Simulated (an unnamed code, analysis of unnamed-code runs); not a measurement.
# LaNbO4 (C2/c): the host for defect calculations

Aim: the runs on the perfect crystal LaNbO4 (C2/c) that a defect calculation needs first.

Main program and level: unnamed code; plane-wave PAW DFT, LDA; single point of the host's primitive cell on a dense mesh, in the first sound run; inputs show where later runs differ.

## 1. The structure

Symmetry: C2/c, No. 15, monoclinic system. The conventional cell has a = 7.158 Å, b = 11.267 Å, c = 5.101 Å, α = 90.00°, β = 129.75°, γ = 90.00°. La has 8 O at 2.40 to 2.54 Å nearest. Nearest to Nb lie 6 O at 1.85 to 2.34 Å. Nearest to O lie 2 Nb at 1.93 to 2.34 Å and 2 La at 2.45 to 2.54 Å. Nearest to O lie 1 Nb at 1.85 Å and 2 La at 2.40 to 2.46 Å. Farther neighbours and most contacts between anions are not listed.

## 2. Primitive cell on a dense mesh

A dense mesh gives the host's converged energy, against which the supercell's sampling is tested.

The input, dense/input.yaml:

```yaml
crystal:
  lattice:
    - [3.5788235205, -5.6333765809, 0.0346514704]
    - [3.5788235205, 5.6333765809, 0.0346514704]
    - [-3.2996859338, 0.0, 3.8901159243]
  atoms:
    - { symbol: La, position: [0.6314515945, 0.3685484055, 0.75] }
    - { symbol: La, position: [0.3685484055, 0.6314515945, 0.25] }
    - { symbol: Nb, position: [0.0981265334, 0.9018734666, 0.75] }
    - { symbol: Nb, position: [0.9018734666, 0.0981265334, 0.25] }
    - { symbol: O, position: [0.7984677416, 0.7375102928, 0.3019856991] }
    - { symbol: O, position: [0.2624897072, 0.2015322584, 0.1980143009] }
    - { symbol: O, position: [0.2015322584, 0.2624897072, 0.6980143009] }
    - { symbol: O, position: [0.7375102928, 0.7984677416, 0.8019856991] }
    - { symbol: O, position: [0.0562581468, 0.6451411197, 0.8380141581] }
    - { symbol: O, position: [0.3548588803, 0.9437418532, 0.6619858419] }
    - { symbol: O, position: [0.9437418532, 0.3548588803, 0.1619858419] }
    - { symbol: O, position: [0.6451411197, 0.0562581468, 0.3380141581] }
basis:
  ecutwfc: 420
  xc_grid: 2
hamiltonian:
  xc: lda
kpoints:
  mp_grid: { grid: [6, 6, 7] }
scf:
  occupations: { method: fermi_dirac, width: 0.01 }
  max_iter: 80
```

The run is started by

```bash
$ dft run input.yaml --threads 4 --pin off --max-ram 15073MiB --backend cpu --events-out ev --progress --plain --runs-dir out
```

Numbers of over 12 decimals in the logs are rounded to 6 here.

The log of the run:

```text
Engine: dft, aarch64-unknown-linux-gnu
Pseudopotentials: kind: paw
Pseudopotential: La, paw, valence charge 11, recommended cutoff 420 eV (normal), La.paw
Pseudopotential: Nb, paw, valence charge 13, recommended cutoff 420 eV (normal), Nb.paw
Pseudopotential: O, paw, valence charge 6, recommended cutoff 420 eV (normal), O.paw
Functional definition: SPW92
  exchange = slater_x
  correlation = pw_c
Crystal: 12 atoms, lattice volume = 158.144 Å³
Basis set: ecut = 420 eV, 3079 PW (Γ), exchange–correlation on 90×90×72 points (8 copies of the dense FFT grid, shifted against one another)
Bands: 60, of which v1, the nominal top of the filled ones, is band 48 counted from 1 (47 counted from 0)
Symmetry: 4 space group operations
Space group: C2/c (ITA 15), of the structure as read, at distance tolerance 5.4e-5 Å
k-points: 76 of 252
Non-local potential: La, projectors of the file, l = 0: 3, l = 1: 2, l = 2: 2, l = 3: 3
Non-local potential: Nb, projectors of the file, l = 0: 3, l = 1: 2, l = 2: 2, l = 3: 1
Non-local potential: O, projectors of the file, l = 0: 2, l = 1: 2, l = 2: 1
PAW form: soft (Blöchl's): semilocal exchange-correlation on the pseudo side does not see the compensation charge
PAW frozen core: La, regenerated for the run's functional, and the local potential with it (the file was generated under x = pbe(κ = 0.804, μ = 0.219515), c = pbe(β = 0.066725))
PAW frozen core: Nb, regenerated for the run's functional, and the local potential with it (the file was generated under x = pbe(κ = 0.804, μ = 0.219515), c = pbe(β = 0.066725))
PAW frozen core: O, regenerated for the run's functional, and the local potential with it (the file was generated under x = pbe(κ = 0.804, μ = 0.219515), c = pbe(β = 0.066725))
PAW one-centre angular grid: La, 590 points (default); XC on 64 Gauss nodes
PAW one-centre angular grid: Nb, 590 points (default); XC on 64 Gauss nodes
PAW one-centre angular grid: O, 110 points (default); XC on 64 Gauss nodes
Initial density: superposition of atomic densities (neutral atoms: chi_scale 0, normalization atom), corrected by the library's trained network
Initial wavefunctions: pseudopotential atomic-orbital guess
Functional: x = slater, c = lda
SCF iter   1: F=—  HF=-25498.114180 eV  |F-HF|=—  |Δ(HF+E_count)|=         —  Δρ=1.76e-2  dr2=4.52e-1  ethr=1.77e-3  ⟨swp⟩=6.8  Hψ=18707  notcnv=0  defer=10
preconditioner: auto → Resta (q_TF=auto, 2.511 Å⁻¹)  ε∞=6.0  [insulator: Δε(μ)=3.322 eV  Ē_g=11.552 eV  σ=0.010 eV  W_gap=1.00  n_scr=36 (ndim 8)  ℏωp=25.7 eV  f_vac=0.027  D(μ)=0.00/eV (n_scr^D=0)  ε∞_Penn≈6.0]
SCF iter   2: F=—  HF=-25498.021248 eV  |F-HF|=—  |Δ(HF+E_count)|=   9.29e-2  Δρ=6.35e-3  dr2=4.35e-2  ethr=4.71e-4  ⟨swp⟩=2.6  Hψ=8515  notcnv=0  defer=579
SCF iter   3: F=—  HF=-25498.012808 eV  |F-HF|=—  |Δ(HF+E_count)|=   8.44e-3  Δρ=2.53e-3  dr2=6.34e-3  ethr=4.53e-5  ⟨swp⟩=2.6  Hψ=6930  notcnv=0  defer=199
automatic band count: iteration 3 solves 55 bands in place of 60: the levels show a gap, and the empty bands left out lie too high to hold charge; the band table lists the bands solved (type scf.n_extra_bands for more)
SCF iter   4: F=—  HF=-25498.011473 eV  |F-HF|=—  |Δ(HF+E_count)|=   1.34e-3  Δρ=8.20e-4  dr2=1.04e-3  ethr=6.61e-6  ⟨swp⟩=3.1  Hψ=7140  notcnv=0  defer=199
SCF iter   5: F=—  HF=-25498.011301 eV  |F-HF|=—  |Δ(HF+E_count)|=   1.72e-4  Δρ=2.84e-4  dr2=1.32e-4  ethr=1.08e-6  ⟨swp⟩=2.0  Hψ=6536  notcnv=0  defer=199
SCF iter   6: F=—  HF=-25498.011235 eV  |F-HF|=—  |Δ(HF+E_count)|=   6.56e-5  Δρ=7.99e-5  dr2=1.22e-5  ethr=1.38e-7  ⟨swp⟩=2.0  Hψ=7206  notcnv=0  defer=199
SCF iter   7: F=—  HF=-25498.011238 eV  |F-HF|=—  |Δ(HF+E_count)|=   2.43e-6  Δρ=1.41e-5  dr2=4.27e-7  ethr=1.27e-8  ⟨swp⟩=2.4  Hψ=6770  notcnv=0  defer=199
SCF iter   8: F=-25498.011238 eV  HF=-25498.011238 eV  |F-HF|=5.58e-9  |Δ(HF+E_count)|=   1.48e-7  Δρ=2.92e-6  dr2=1.92e-8  ethr=1.65e-10  ⟨swp⟩=3.0  Hψ=8589  notcnv=0
SCF 1 converged in 8 iterations: F = -25498.011238 eV  dr2 = 1.92e-8
  greatest PAW one-centre occupation: 0.998 electrons in one spin orbital (limit 2), on the Nb atom at site 3 (counted from 0), in its partial waves of l = 0
SCF converged after 8 iterations
Free energy (F): -25498.011238 eV
Harris-Foulkes:  -25498.011238 eV  (|F-HF|=5.58e-9)
Internal energy: -25498.011238 eV  (E = F + TS)
E sigma→0 (E₀):  -25498.011238 eV
Fermi energy:    11.151407 eV
--- Per-component energies (eV) ---
  E_band       = -312.641904
  E_kinetic    = 2576.615139
  E_local      = -5340.342081  (includes V_loc(G=0)·N_el)
  E_nonlocal   = 839.463633
  E_hartree    = 1866.388601
  E_xc         = -1210.038431
  E_vxc        = -1471.610523  (∫ρ·V_xc dr)
  E_paw        = -17594.080867  (= ΣΔE_a)
  E_vpaw       = -649.568260  (= ΣTr[D̂ρ^β])
  E_aug_tail   = 0.020102  (compensation charges beyond the density's cutoff)
  E_ewald      = -6638.309529
  E_core_change = 2.272193  (= ΣΔE_core)
  E_smearing   = -0.000000  (= −TS)
  E_closure    = -0.000000  (closes the sum)
  Σ components = -25498.011238   (vs F -25498.011238, Δ=0.00e0)
```

Elapsed: 9.3 s, on 4 threads of Arm Neoverse V1, shared host; peak memory 0.87 GiB; 36 s of CPU time.

In the SCF lines HF is the Harris–Foulkes energy and dr2 the Hartree energy of the density residual, in eV; the loop may stop once dr2 is under the threshold and the program's other checks hold. Hψ counts applications of the Hamiltonian.

## 3. Self-consistent run

This step: plane-wave PAW DFT, LDA; single point of the defect-free supercell, a test of its k-points (unnamed code).

System of this step: LaNbO4 (C2/c). The cell holds 96 atoms: 16 La, 16 Nb and 64 O. Its edges and angles: a = 12.368 Å, b = 11.056 Å, c = 13.348 Å, α = 67.8°, β = 51.1°, γ = 87.8°.

The input, pristine.sampling/input.yaml:

```yaml
crystal:
  lattice:
    - [-3.2996859338, 11.2667531618, 3.8901159243]
    - [7.7159222144, 0.0, 7.91883773]
    - [7.157647041, 11.2667531618, 0.0693029407]
  atoms:
    - { symbol: La, position: [0.0592742028, 0.3453628986, 0.3092742028] }
    - { symbol: La, position: [0.0592742028, 0.3453628986, 0.8092742028] }
    - { symbol: La, position: [0.5592742028, 0.0953628986, 0.3092742028] }
    - { symbol: La, position: [0.5592742028, 0.0953628986, 0.8092742028] }
    - { symbol: La, position: [0.4407257972, 0.4046371014, 0.1907257972] }
    - { symbol: La, position: [0.4407257972, 0.4046371014, 0.6907257972] }
    - { symbol: La, position: [0.9407257972, 0.1546371014, 0.1907257972] }
    - { symbol: La, position: [0.9407257972, 0.1546371014, 0.6907257972] }
    - { symbol: Nb, position: [0.3259367333, 0.2120316334, 0.0759367333] }
    - { symbol: Nb, position: [0.3259367333, 0.2120316334, 0.5759367333] }
    - { symbol: Nb, position: [0.8259367333, 0.4620316334, 0.0759367333] }
    - { symbol: Nb, position: [0.8259367333, 0.4620316334, 0.5759367333] }
    - { symbol: Nb, position: [0.1740632667, 0.0379683666, 0.4240632667] }
    - { symbol: Nb, position: [0.1740632667, 0.0379683666, 0.9240632667] }
    - { symbol: Nb, position: [0.6740632667, 0.2879683666, 0.4240632667] }
    - { symbol: Nb, position: [0.6740632667, 0.2879683666, 0.9240632667] }
    - { symbol: O, position: [0.2517589787, 0.0251133602, 0.2177622969] }
    - { symbol: O, position: [0.2517589787, 0.0251133602, 0.7177622969] }
    - { symbol: O, position: [0.7517589787, 0.2751133602, 0.2177622969] }
    - { symbol: O, position: [0.7517589787, 0.2751133602, 0.7177622969] }
    - { symbol: O, position: [0.4677622969, 0.365126002, 0.0017589787] }
    - { symbol: O, position: [0.4677622969, 0.365126002, 0.5017589787] }
    - { symbol: O, position: [0.9677622969, 0.115126002, 0.0017589787] }
    - { symbol: O, position: [0.9677622969, 0.115126002, 0.5017589787] }
    - { symbol: O, position: [0.2482410213, 0.2248866398, 0.2822377031] }
    - { symbol: O, position: [0.2482410213, 0.2248866398, 0.7822377031] }
    - { symbol: O, position: [0.7482410213, 0.4748866398, 0.2822377031] }
    - { symbol: O, position: [0.7482410213, 0.4748866398, 0.7822377031] }
    - { symbol: O, position: [0.0322377031, 0.384873998, 0.4982410213] }
    - { symbol: O, position: [0.0322377031, 0.384873998, 0.9982410213] }
[... 60 atom lines left out ...]
    - { symbol: O, position: [0.6091219944, 0.7764319237, 0.0964365192] }
    - { symbol: O, position: [0.6091219944, 0.7764319237, 0.5964365192] }
    - { symbol: O, position: [0.3464365192, 0.9957888194, 0.3591219944] }
    - { symbol: O, position: [0.3464365192, 0.9957888194, 0.8591219944] }
    - { symbol: O, position: [0.8464365192, 0.7457888194, 0.3591219944] }
    - { symbol: O, position: [0.8464365192, 0.7457888194, 0.8591219944] }
basis:
  ecutwfc: 420
  xc_grid: 2
hamiltonian:
  xc: lda
kpoints:
  mp_grid: { grid: [1, 1, 1] }
scf:
  occupations: { method: fermi_dirac, width: 0.01 }
  max_iter: 80
```

The log of the run:

```text
[...]
Crystal: 96 atoms, lattice volume = 1265.155 Å³
Basis set: ecut = 420 eV, 24725 PW (Γ), exchange–correlation on 180×150×180 points (8 copies of the dense FFT grid, shifted against one another)
Bands: 480, of which v1, the nominal top of the filled ones, is band 384 counted from 1 (383 counted from 0)
Symmetry: 16 space group operations
[...]
k-points: 1
[...]
SCF iter   1: F=—  HF=-203984.870580 eV  |F-HF|=—  |Δ(HF+E_count)|=         —  Δρ=1.76e-2  dr2=3.59e0  ethr=1.77e-3  ⟨swp⟩=7.0  Hψ=1797  notcnv=0  defer=56
[...]
SCF iter   8: F=-203984.052216 eV  HF=-203984.052216 eV  |F-HF|=1.95e-8  |Δ(HF+E_count)|=   1.22e-6  Δρ=3.27e-6  dr2=1.74e-7  ethr=1.30e-10  ⟨swp⟩=3.0  Hψ=849  notcnv=0
SCF 1 converged in 8 iterations: F = -203984.052216 eV  dr2 = 1.74e-7
[...]
SCF converged after 8 iterations
Free energy (F): -203984.052216 eV
[...]
Internal energy: -203984.052216 eV  (E = F + TS)
E sigma→0 (E₀):  -203984.052216 eV
Fermi energy:    11.150631 eV
[...]
```

It took 15 s on 4 threads; peak memory 1.9 GiB; 57 s of CPU time.

This step gave:

```yaml
energy_over_dense_mesh: 3.93e-4 eV/atom
```

[end of part 1 of 3]

[Logs are printed without paths, hosts, clocks, repeated set-up lines and the standing remarks that a program may print on its own settings, such as how far it seeks lower states.]

[Hosts, paths, dates, database ids (printed as entryN), source tags and the programs' standing remarks are cut or masked in the printed files.]

[Runs of the host that timed out are not shown.]

[For some hosts the program warned that the k-mesh of the response run may be too coarse for force constants and the static dielectric constant; such warnings are not always shown.]
